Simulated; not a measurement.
# Debye temperature of Ta₂Se from its single-crystal elastic constants

## What is wanted

The Debye temperature Θ_D sets the size of the lattice heat capacity at a few kelvin. It is needed to estimate the heat load of a cold sample, or to separate lattice and electronic heat in a metal such as Ta₂Se. This memo obtains it from six computed elastic constants and tests it against a heat-capacity measurement.

Ta₂Se is tetragonal and layered: slabs of tantalum are faced with selenium, and neighbouring slabs are held together weakly. An average over directions therefore needs care.

## Model

As T → 0 only long sound waves are excited, so elastic constants and density suffice. The model first replaces the crystal by an isotropic solid. In a random polycrystal, uniform strain gives the upper (Voigt) bounds on the bulk modulus K and shear modulus G, and uniform stress gives the lower (Reuss) bounds. Hill's value is their arithmetic mean, a convention rather than a derived result.

An isotropic solid of density ρ carries one longitudinal and two transverse waves:

ρv_l² = K + 4G/3,  ρv_t² = G

In a volume V their modes have the density

g(ω) = (Vω²/2π²)(v_l⁻³ + 2v_t⁻³) = 3Vω²/(2π²v_m³)

which defines the mean velocity v_m. Debye's second approximation extends this law up to a cutoff ω_D that leaves 3N modes for N atoms. With V_a = V/N,

ω_D = v_m(6π²/V_a)^(1/3),  k_BΘ_D = ħω_D

The cutoff fixes the scale of Θ_D. It does no harm to the low-temperature heat capacity, which depends only on the sound-wave part of the spectrum.

## Input

The elastic constants are static values with relaxed ions, computed by density-functional theory in the local density approximation (LDA). Starting structures of one or more of the runs came from the Crystallography Open Database.

| quantity | symbol | value | unit | origin |
| --- | --- | --- | --- | --- |
| elastic constant C₁₁, ions relaxed, 0 K | C_11 | 270.1 | GPa | computed [1] |
| elastic constant C₁₂, ions relaxed, 0 K | C_12 | 131.0 | GPa | computed [1] |
| elastic constant C₁₃, ions relaxed, 0 K | C_13 | 36.42 | GPa | computed [1] |
| elastic constant C₃₃, ions relaxed, 0 K | C_33 | 73.71 | GPa | computed [1] |
| elastic constant C₄₄, ions relaxed, 0 K | C_44 | 32.98 | GPa | computed [1] |
| elastic constant C₆₆, ions relaxed, 0 K | C_66 | 114.3 | GPa | computed [1] |
| mean atomic mass | M̄ | 146.96 | u | tabulated atomic mass (natural abundance) |
| volume an atom | V_a | 17.971 | Å³ | computed [1] |

[1] Computed: unnamed code, DFT LDA, scalar-relativistic, plane waves, PAW.

Constants: u = 1.6605×10⁻²⁷ kg; ħ = 1.0546×10⁻³⁴ J s; k_B = 1.3806×10⁻²³ J/K; h = 6.6261×10⁻³⁴ J s.

The runs behind the computed values (settings):

| task | program | k mesh | cutoff | occupations | volume an atom (Å³) | gap on the mesh (eV) |
| --- | --- | --- | --- | --- | --- | --- |
| elastic | unnamed code | 16×16×6 | 420 eV | methfessel-paxton 0.25 eV | 17.971 | none |

## Working

**Bulk modulus.** Two auxiliary quantities shorten the Reuss formulas:

M = C₁₁ + C₁₂ + 2C₃₃ − 4C₁₃
= 270.1 + 131.0 + 2 × 73.71 − 4 × 36.42 = 402.8 GPa

c² = (C₁₁ + C₁₂)C₃₃ − 2C₁₃²
= 401.1 × 73.71 − 2 × 36.42² = 26910 GPa²

The bounds and their mean are

K_V = [2(C₁₁ + C₁₂) + 4C₁₃ + C₃₃]/9
= (2 × 401.1 + 4 × 36.42 + 73.71)/9 = 113.5 GPa

K_R = c²/M = 26910/402.8 = 66.81 GPa

K = (113.5 + 66.81)/2 = 90.16 GPa

For a cubic crystal, C₃₃ = C₁₁ and C₁₃ = C₁₂, and both bounds reduce to (C₁₁ + 2C₁₂)/3. The wide gap here reflects the soft direction across the layers.

**Shear modulus.**

G_V = (M + 3C₁₁ − 3C₁₂ + 12C₄₄ + 6C₆₆)/30
= (402.8 + 3 × 270.1 − 3 × 131.0 + 12 × 32.98 + 6 × 114.3)/30 = 63.39 GPa

G_R = 15/[18K_V/c² + 6/(C₁₁ − C₁₂) + 6/C₄₄ + 3/C₆₆]
= 15/[18 × 113.5/26910 + 6/139.1 + 6/32.98 + 3/114.3] = 45.84 GPa

G = (63.39 + 45.84)/2 = 54.62 GPa

More than half of the bracket in G_R comes from C₄₄, the resistance to sliding the layers over one another.

**Density and velocities.** With 1 Å³ = 10⁻³⁰ m³ and 1 GPa = 10⁹ Pa,

ρ = M̄/V_a = 146.96 × 1.6605×10⁻²⁷ / (17.971×10⁻³⁰) = 13580 kg/m³

v_l = √[(90.16 + 4 × 54.62/3) × 10⁹/13580] = 3464 m/s

v_t = √[54.62 × 10⁹/13580] = 2006 m/s

v_m = [(3464⁻³ + 2 × 2006⁻³)/3]^(−1/3) = 2226 m/s

The longitudinal wave supplies only about a tenth of the sum, so Θ_D follows √G closely.

**Debye temperature.**

Θ_D = (ħv_m/k_B)(6π²/V_a)^(1/3)
= (1.0546×10⁻³⁴ × 2226 / 1.3806×10⁻²³) × [6π²/(17.971×10⁻³⁰)]^(1/3)
= 253.0 K

| step | symbol | value | unit |
| --- | --- | --- | --- |
| auxiliary sum | M | 402.8 | GPa |
| auxiliary product | c^2 | 26910 | GPa² |
| Voigt bulk modulus | K_V | 113.5 | GPa |
| Reuss bulk modulus | K_R | 66.81 | GPa |
| Voigt shear modulus | G_V | 63.39 | GPa |
| Reuss shear modulus | G_R | 45.84 | GPa |
| Hill bulk modulus | K | 90.16 | GPa |
| Hill shear modulus | G | 54.62 | GPa |
| density | ρ | 13580 | kg/m³ |
| longitudinal sound velocity of the polycrystal | v_l | 3464 | m/s |
| transverse sound velocity | v_t | 2006 | m/s |
| Debye mean velocity | v_m | 2226 | m/s |
| Debye temperature from the elastic constants | Θ_D | 253.0 | K |

## Comparison with the measurement

The reference comes from the T³ coefficient of the heat capacity of an arc-melted polycrystal at 1 T, reported in "Superconductivity in Metal-Rich Chalcogenide Ta2Se" (arXiv:2006.11895). It counts three atoms per formula unit, so it uses the same definition of Θ_D as the calculation.

| quantity | model | reference value | unit | model less reference |
| --- | --- | --- | --- | --- |
| Debye temperature, against measurement (from low-temperature T^3 heat capacity coefficient, n=3) | 253.0 | 271 (a) | K | −18 (−6.6 %) |

(a) Measured: "Superconductivity in Metal-Rich Chalcogenide Ta2Se" (2020, arXiv:2006.11895); heat capacity; arc-melted polycrystal; Derived from the low-temperature T^3 coefficient at 1 T; stated error looks small against that of beta; sample contains TaSe2 impurity; stated uncertainty 0.37 %.

The estimate is 18 K, or 6.6 %, too low. The best-understood errors of the calculation do not explain this, because they push the estimate up:

- **Averaging (argued).** Heat capacity requires the average of v⁻³ over the directions of the crystal, which favours slow waves. Transverse waves along the c axis, and in-plane waves polarised along it, have ρv² = C₄₄ = 32.98 GPa, far below Hill's G. The correct average is therefore probably lower. For scale, using G_R in place of G would lower Θ_D by about 8 %.
- **LDA and static lattice (argued).** LDA usually makes crystals too stiff, and leaving out zero-point motion usually acts the same way. For the weak forces between layers the sign of the LDA error is less certain.

Correcting the average alone would thus probably widen the miss, and 6.6 % should not be read as the accuracy of the method.

Two explanations remain, both conjectured. The computed elastic constants may be too soft; since Θ_D varies as the square root of a common factor in the constants, they would all have to rise by about 15 %. The electronic smearing of 0.25 eV is broad enough to deserve a test, though its effect could have either sign.

Alternatively, the measured T³ coefficient may be too small, by about 20 % if it alone were at fault. The stated uncertainty of 0.37 % in Θ_D looks small against that of the coefficient. The sample also contained TaSe₂, but this lighter, weakly bonded layered compound would more likely raise the lattice heat capacity per gram and so lower the apparent Θ_D.

## Recommended value and next steps

The Voigt-Reuss-Hill answer is 253 K. The averaging alone leaves a doubt of about 8 %, the change found when G_R replaces G, and the errors of the elastic constants come on top. For heat-capacity work on Ta₂Se the measured 271 K is the better working value, with more caution than its stated error suggests.

The first improvement needs no new electronic-structure run: solve the Christoffel equation with the six constants over a fine grid of directions, and average v⁻³ over the sphere. Next, C₄₄ should be recomputed with smaller smearing and with a functional that includes dispersion forces. Ultrasound on a single crystal would test C₄₄ directly, and heat capacity on a phase-pure sample, fitted over several temperature ranges, would test the reference.

## Use in an experiment

For T far below Θ_D, putting g(ω) into the thermal energy gives

U = 9Nk_BT(T/Θ_D)³ ∫₀^∞ x³/(eˣ − 1) dx

The integral is a pure number, so the lattice heat capacity dU/dT varies as (T/Θ_D)³. An error of 7 % in Θ_D becomes about 20 % in heat capacity.

A heat-load estimate for a small sample at a few kelvin can usually bear that. Subtracting the lattice part to find the electronic heat capacity cannot: where the two parts are equal, the whole 20 % passes into the electronic result. For that purpose the T³ coefficient should be fitted on the same sample.

Measured cost of this study's runs, whether or not they are used above (LDA, Ta2Se, 6 atoms, k-mesh 16×16×6, cutoff 420 eV), all on 4 threads of AMD EPYC 9R45 (Zen 5), shared host:

| run | wall time |
| --- | --- |
| cell relaxation | 46 s |
| elastic constants | 4.7 min |
